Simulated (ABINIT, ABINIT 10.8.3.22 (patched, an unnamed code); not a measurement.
# RbH (Fm-3m): G0W0 on several meshes in ABINIT

Aim: the GW shift of RbH (Fm-3m) against the k mesh.

Main program and level: ABINIT 10.8.3.22 (patched build); LDA and many-body steps on it, plane waves.

The database entry behind the starting cell differs from later determinations by our own check (0.1 to 0.3 % short, probably kX units), so it need not match the best structure at ambient conditions.

## (1) Set-up

Symmetry: Fm-3m, No. 225, cubic system. Conventional cell: a = 6.037 Å, b = 6.037 Å, c = 6.037 Å, α = 90.00°, β = 90.00°, γ = 90.00°. Nearest to Rb lie 6 H at 3.02 Å. Nearest to H lie 6 Rb at 3.02 Å. Farther neighbours are not listed.

Coordinates:

```cif
data_structure
_symmetry_space_group_name_H-M 'P 1'
_symmetry_Int_Tables_number 1
_cell_length_a 4.2688
_cell_length_b 4.2688
_cell_length_c 4.2688
_cell_angle_alpha 60.000
_cell_angle_beta 60.000
_cell_angle_gamma 60.000
_cell_volume 55.01
loop_
_atom_site_label
_atom_site_type_symbol
_atom_site_fract_x
_atom_site_fract_y
_atom_site_fract_z
_atom_site_occupancy
Rb1 Rb 0.00000 0.00000 0.00000 1
H2 H 0.50000 0.50000 0.50000 1
```

The cell and positions come from the Crystallography Open Database and are kept as given unless a step says otherwise.

## (2) Empty states on the mesh, 4×4×4 mesh, 141 bands

This step: ABINIT 10.8.3.22 (patched build); DFT, LDA, plane waves, norm-conserving pseudopotentials.

The sums over transitions need many empty states on a uniform mesh; this step solves for them.

File run.abi:

```
acell 3*1.0 Angstrom
rprim 
  -0.000000000000 3.018500000000 3.018500000000
  3.018500000000 -0.000000000000 3.018500000000
  3.018500000000 3.018500000000 0.000000000000
ntypat 2
znucl 37 1
natom 2
typat 1 2
xred 
  0.000000000000 0.000000000000 0.000000000000
  0.500000000000 0.500000000000 0.500000000000
pp_dirpath "pseudos"
pseudos "Rb.upf, H.upf"
ecut 31
ngkpt 4 4 4
nshiftk 1
shiftk 0 0 0
kptopt 1
chksymbreak 0
iscf -2
irdden 1
istwfk *1
nband 141
nbdbuf 12
tolwfr 1e-09
nstep 60
prtvol 0
indata_prefix "in"
outdata_prefix "out"
tmpdata_prefix "tmp"
```

Run with:

```
$ abinit run.abi > log
```

Numbers of over 12 decimals in the logs are rounded to 6 here.

The program printed:

```text
.Version 10.8.3.22 of ABINIT. v10.8.2 released Aug 2026.

 Symmetries : space group Fm -3 m (#225); Bravais cF (face-center cubic)
[... echo of the input left out ...]
== DATASET  1 ==================================================================
-   mpi_nproc: 1, omp_nthreads: -1 (-1 if OMP is not activated)

--- !DatasetInfo
iteration_state: {dtset: 1, }
dimensions: {natom: 2, nkpt: 8, mband: 141, nsppol: 1, nspinor: 1, nspden: 1, mpw: 3119, }
cutoff_energies: {ecut:  31.0, pawecutdg:  -1.0, }
[...]
3.32764    3.32764    3.34072    3.40098    3.40098    3.40098    3.40188    3.40188
   3.40188    3.40420    3.40420    3.40420    3.40424    3.40424    3.40424    3.40614
   3.40614    3.56729    3.56738    3.60480    3.60480
 prteigrs : prtvol=0 or 1, do not print more k-points.

== END DATASET(S) ==============================================================
================================================================================

 -outvars: echo values of variables after computation  --------
            nband         141
             nkpt           8
          spgroup         225
 [... the other variables as echoed above ...]

 Calculation completed.
```

The job ended after 2.5 min (1 MPI rank of Intel Xeon Platinum 8259CL at 2.50GHz (Skylake/Cascade Lake), shared host; peak memory 0.12 GiB).

This step gave:

```yaml
gap: 2.536 eV
k_of_the_valence_top: 0.5, 0, 0
k_of_the_conduction_bottom: 0.5, 0, 0
least_direct_gap: 2.536 eV
k_points_computed: 8
lowest_point_of_the_top_converged_band_above_the_valence_top: 92.3685 eV
```

On this mesh the gap is 2.536 eV.

The density comes from a self-consistent run that is not shown.

## (3) Screening, 4×4×4 mesh, 55 bands, screening to 114.3 eV

The RPA dielectric matrix is built and inverted for each q.

This step: RPA screening on LDA, plane waves, norm-conserving pseudopotentials.

Changes to run.abi since step 2:

```diff
@@ -20,10 +20,11 @@
 chksymbreak 0
-iscf -2
-irdden 1
 istwfk *1
-nband 141
-nbdbuf 12
-tolwfr 1e-09
-nstep 60
-prtvol 0
+occopt 1
+irdwfk 1
+optdriver 3
+nband 55
+ecuteps 4.2
+inclvkb 2
+awtr 1
+symchi 1
 indata_prefix "in"
```

Run with:

```
$ abinit run.abi > log
```

The program printed:

```text
.Version 10.8.3.22 of ABINIT. v10.8.2 released Aug 2026.

 Symmetries : space group Fm -3 m (#225); Bravais cF (face-center cubic)
[... echo of the input left out ...]
== DATASET  1 ==================================================================
-   mpi_nproc: 1, omp_nthreads: -1 (-1 if OMP is not activated)

--- !DatasetInfo
iteration_state: {dtset: 1, }
dimensions: {natom: 2, nkpt: 8, mband: 55, nsppol: 1, nspinor: 1, nspden: 1, mpw: 3119, }
cutoff_energies: {ecut:  31.0, pawecutdg:  -1.0, }
electrons: {nelect:   1.00000000E+01, charge:   0.00000000E+00, occopt:   1.00000000E+00, tsmear:   1.00000000E-02, }

 SCREENING: Calculation of the susceptibility and dielectric matrices

 Based on a program developped by R.W. Godby, V. Olevano, G. Onida, and L. Reining.
 Incorporated in ABINIT by V. Olevano, G.-M. Rignanese, and M. Torrent.
.Using double precision arithmetic ; gwpc =  8

[... cell and pseudopotentials left out ...]
--------------------------------------------------------------------------------

 ==== K-mesh for the wavefunctions ====
 Number of points in the irreducible wedge :     8
[... list of points left out ...]
 Together with 48 symmetry operations and time-reversal symmetry
 yields    64 points in the full Brillouin Zone.

 ==== Q-mesh for the screening function ====
 Number of points in the irreducible wedge :     8
[... list of points left out ...]
 Together with 48 symmetry operations and time-reversal symmetry
 yields    64 points in the full Brillouin Zone.

 setmesh: FFT mesh size selected  =    27x   27x   27
          total number of points  =        19683

 vcoul_init : cutoff-mode = AUXILIARY_FUNCTION
 q-points for optical limit:   1
     1)      0.000010    0.000020    0.000030

- screening: taking advantage of time-reversal symmetry
- Maximum band index for partially occupied states nbvw = 5
- Remaining bands to be divided among processors   nbcw = 50
- Number of bands treated by each node ~50

 Number of electrons calculated from density =   10.0000; Expected =   10.0000
 average of density, n =  0.026940
 r_s =    2.0694
 omega_plasma =   15.8327 [eV]

 calculating chi0 at frequencies [eV] :
  1    0.000000E+00    0.000000E+00
  2    0.000000E+00    1.583272E+01

--------------------------------------------------------------------------------
  q-point number  1        q = ( 0.000000, 0.000000, 0.000000) [r.l.u.]
--------------------------------------------------------------------------------
[... chi0 elements left out ...]
 For q-point:  0.000010 0.000020 0.000030
  dielectric constant =   2.9004
  dielectric constant without local fields =   3.3185

  Average fulfillment of the sum rule on Im[epsilon] for q-point    1 :     75.62  [%]
[... wings left out ...]
  q-point number  2        q = ( 0.250000, 0.000000, 0.000000) [r.l.u.]
--------------------------------------------------------------------------------
[... chi0 elements left out ...]
  Average fulfillment of the sum rule on Im[epsilon] for q-point    2 :     89.61  [%]

 [... 6 further q-points ...]
```

Run time: 21 s. Hardware: 1 MPI rank; peak memory 0.23 GiB.

Numbers from this step:

| Item | Value |
| --- | --- |
| ε∞ with local fields, on this mesh, along the program's q direction | 2.900 |
| the same without local fields | 3.318 |
| plasma frequency | 15.83 eV |
| plane waves in the screening matrix | 169 |

Local fields lower ε∞ by 13 %.

## (4) 4×4×4

The self-energy is evaluated for the states that the input lists, and the levels follow from it, in one-shot runs by the linearised quasiparticle equation.

This step: G0W0 on LDA, plane waves, norm-conserving pseudopotentials.

Changes to run.abi since step 3:

```diff
@@ -23,8 +23,17 @@
 irdwfk 1
-optdriver 3
+optdriver 4
 nband 55
+gwcalctyp 0
+ecutsigx 31
+symsigma 1
+nkptgw 2
+kptgw 
+  0.5000000000 0.0000000000 0.0000000000
+  0.0000000000 0.0000000000 0.0000000000
+bdgw 
+  3 8
+  2 9
 ecuteps 4.2
-inclvkb 2
-awtr 1
-symchi 1
+irdscr 1
+ppmodel 1
 indata_prefix "in"
```

Run with:

```
$ abinit run.abi > log
```

The program printed:

```text
.Version 10.8.3.22 of ABINIT. v10.8.2 released Aug 2026.

 Symmetries : space group Fm -3 m (#225); Bravais cF (face-center cubic)
[... echo of the input left out ...]
== DATASET  1 ==================================================================
-   mpi_nproc: 1, omp_nthreads: -1 (-1 if OMP is not activated)

--- !DatasetInfo
iteration_state: {dtset: 1, }
dimensions: {natom: 2, nkpt: 8, mband: 55, nsppol: 1, nspinor: 1, nspden: 1, mpw: 3119, }
cutoff_energies: {ecut:  31.0, pawecutdg:  -1.0, }
electrons: {nelect:   1.00000000E+01, charge:   0.00000000E+00, occopt:   1.00000000E+00, tsmear:   1.00000000E-02, }

 SIGMA: Calculation of the GW corrections

 Based on a program developped by R.W. Godby, V. Olevano, G. Onida, and L. Reining.
 Incorporated in ABINIT by V. Olevano, G.-M. Rignanese, and M. Torrent.
.Using double precision arithmetic ; gwpc =  8

[... cell and pseudopotentials left out ...]
--------------------------------------------------------------------------------

 ==== K-mesh for the wavefunctions ====
 Number of points in the irreducible wedge :     8
[... list of points left out ...]
 Together with 48 symmetry operations and time-reversal symmetry
 yields    64 points in the full Brillouin Zone.

 ==== Q-mesh for screening function ====
 Number of points in the irreducible wedge :     8
[... list of points left out ...]
 Together with 48 symmetry operations and time-reversal symmetry
 yields    64 points in the full Brillouin Zone.

 vcoul_init : cutoff-mode = AUXILIARY_FUNCTION
 q-points for optical limit:   1
     1)      0.000010    0.000020    0.000030
 setmesh: FFT mesh size selected  =    45x   45x   45
          total number of points  =        91125

 Number of electrons calculated from density =   10.0000; Expected =   10.0000
 average of density, n =  0.026940
 r_s =    2.0694
 omega_plasma =   15.8327 [eV]

 === KS Band Gaps ===
  >>>> For spin  1
   Minimum direct gap =   2.5356 [eV], located at k-point      :   0.5000  0.0000  0.0000
   Fundamental gap    =   2.5356 [eV], Top of valence bands at :   0.5000  0.0000  0.0000
                                       Bottom of conduction at :   0.5000  0.0000  0.0000
 SIGMA fundamental parameters:
 PLASMON POLE MODEL  1
 number of plane-waves for SigmaX                 3119
 number of plane-waves for SigmaC and W            169
 number of plane-waves for wavefunctions          3119
 number of bands                                    55
 number of independent spin polarizations            1
 number of spinorial components                      1
 number of k-points in IBZ                           8
 number of q-points in IBZ                           8
 number of symmetry operations                      48
 number of k-points in BZ                           64
 number of q-points in BZ                           64
 number of frequencies for dSigma/dE                 9
 frequency step for dSigma/dE [eV]                0.25
 number of omega for Sigma on real axis              0
 max omega for Sigma on real axis  [eV]           0.00
 zcut for avoiding poles [eV]                     0.10

 EPSILON^-1 parameters (SCR file):
 dimension of the eps^-1 matrix on file            169
 dimension of the eps^-1 matrix used               169
 number of plane-waves for wavefunctions          3119
 number of bands                                    55
 number of q-points in IBZ                           8
 number of frequencies                               2
 number of real frequencies                          1
 number of imag frequencies                          1

 matrix elements of self-energy operator (all in [eV])

 Perturbative Calculation

--- !SelfEnergy_ee
iteration_state: {dtset: 1, }
kpoint     : [   0.500,    0.000,    0.000, ]
spin       : 1
KS_gap     :    2.536
QP_gap     :    5.019
Delta_QP_KS:    2.483
data: !SigmaeeData |
     Band     E0 <VxcDFT>   SigX SigC(E0)      Z dSigC/dE  Sig(E)    E-E0       E
        3 -10.629 -15.147 -20.890   3.068   0.777  -0.286 -17.227  -2.080 -12.709
        4 -10.629 -15.147 -20.890   3.068   0.777  -0.286 -17.227  -2.080 -12.709
        5  -0.550 -10.050 -13.445   1.529   0.782  -0.279 -11.508  -1.458  -2.008
        6   1.985  -6.866  -2.799  -2.840   0.836  -0.196  -5.841   1.025   3.010
        7   5.472  -8.410  -3.519  -3.074   0.827  -0.209  -6.907   1.503   6.976
        8   5.472  -8.410  -3.519  -3.074   0.827  -0.209  -6.907   1.503   6.976

--- !SelfEnergy_ee
iteration_state: {dtset: 1, }
kpoint     : [   0.000,    0.000,    0.000, ]
spin       : 1
KS_gap     :    8.543
QP_gap     :   10.953
Delta_QP_KS:    2.410
data: !SigmaeeData |
     Band     E0 <VxcDFT>   SigX SigC(E0)      Z dSigC/dE  Sig(E)    E-E0       E
[...]
7   6.044  -8.470  -3.307  -3.236   0.822  -0.216  -6.885   1.585   7.629
        8   6.044  -8.470  -3.307  -3.236   0.822  -0.216  -6.885   1.585   7.629
        9   6.044  -8.470  -3.307  -3.236   0.822  -0.216  -6.885   1.585   7.629

== END DATASET(S) ==============================================================
================================================================================

 -outvars: echo values of variables after computation  --------
           etotal      0.0000000000E+00
            nband          55
             nkpt           8
          spgroup         225
 [... the other variables as echoed above ...]

 Calculation completed.
```

The job ended after 18 s (1 MPI rank; peak memory 0.25 GiB).

Numbers from this step:

```yaml
g0w0_gap_on_the_points_computed: 5.018 eV
starting_gap_on_the_mesh: 2.536 eV
k_of_the_valence_top: 0.5, 0, 0
k_of_the_conduction_bottom: 0.5, 0, 0
z_at_the_valence_top: 0.782
z_at_the_conduction_bottom: 0.836
least_direct_g0w0_gap_on_the_computed_points: 5.018 eV
```

The gap on the mesh goes from 2.54 eV to 5.02 eV, a correction of +2.48 eV.

## (5) Empty states on the mesh, 6×6×6 mesh, 59 bands

This step: DFT, LDA, plane waves, norm-conserving pseudopotentials.

Changes to run.abi since step 4:

```diff
@@ -15,3 +15,3 @@
 ecut 31
-ngkpt 4 4 4
+ngkpt 6 6 6
 nshiftk 1
@@ -20,20 +20,10 @@
 chksymbreak 0
+iscf -2
+irdden 1
 istwfk *1
-occopt 1
-irdwfk 1
-optdriver 4
-nband 55
-gwcalctyp 0
-ecutsigx 31
-symsigma 1
-nkptgw 2
-kptgw 
-  0.5000000000 0.0000000000 0.0000000000
-  0.0000000000 0.0000000000 0.0000000000
-bdgw 
-  3 8
-  2 9
-ecuteps 4.2
-irdscr 1
-ppmodel 1
+nband 59
+nbdbuf 4
+tolwfr 1e-09
+nstep 60
+prtvol 0
 indata_prefix "in"
```

Run with:

```
$ abinit run.abi > log
```

The program printed:

```text
.Version 10.8.3.22 of ABINIT. v10.8.2 released Aug 2026.

 Symmetries : space group Fm -3 m (#225); Bravais cF (face-center cubic)
[... echo of the input left out ...]
== DATASET  1 ==================================================================
-   mpi_nproc: 1, omp_nthreads: -1 (-1 if OMP is not activated)

--- !DatasetInfo
iteration_state: {dtset: 1, }
dimensions: {natom: 2, nkpt: 16, mband: 59, nsppol: 1, nspinor: 1, nspden: 1, mpw: 3119, }
cutoff_energies: {ecut:  31.0, pawecutdg:  -1.0, }
[...]
1.45611    1.45611    1.45611    1.47099    1.47099    1.47099    1.53245    1.53245
   1.53245    1.56611    1.56611    1.60895    1.61880    1.61880    1.61880    1.64174
   1.64174    1.64174    1.65831
 prteigrs : prtvol=0 or 1, do not print more k-points.

== END DATASET(S) ==============================================================
================================================================================

 -outvars: echo values of variables after computation  --------
            nband          59
             nkpt          16
          spgroup         225
 [... the other variables as echoed above ...]

 Calculation completed.
```

It took 96 s on 1 MPI rank; peak memory 0.11 GiB.

Numbers from this step:

- gap: 2.536 eV
- k of the valence top: 0.5, 0, 0
- k of the conduction bottom: 0.5, 0, 0
- least direct gap: 2.536 eV
- k points computed: 16
- lowest point of the top converged band, above the valence top: 44.60 eV

On this mesh the gap is 2.536 eV.

[end of part 1 of 2]

[Paths, hosts, dates, memory and timing lines, banners, echoed tables and standing remarks are left out of the program output.]

[Logs are printed without paths, hosts, clocks, repeated set-up lines and the standing remarks that a program may print on its own settings, such as how far it seeks lower states.]

[Runs of the session that timed out or met a known fault of the program may be left out.]

[Hosts, paths, dates, database ids (printed as entryN), source tags and the programs' standing remarks are cut or masked in the printed files.]

[G0W0 gaps are taken among the corrected bands and points alone; a level outside them can change the order at an edge.]

[Where the unnamed code stands beside ABINIT at settings called matched, ABINIT's density can come from a denser mesh and the files from another edition; pairs whose starting gaps differed by over 0.03 eV were left out, so agreement reads better than it is.]
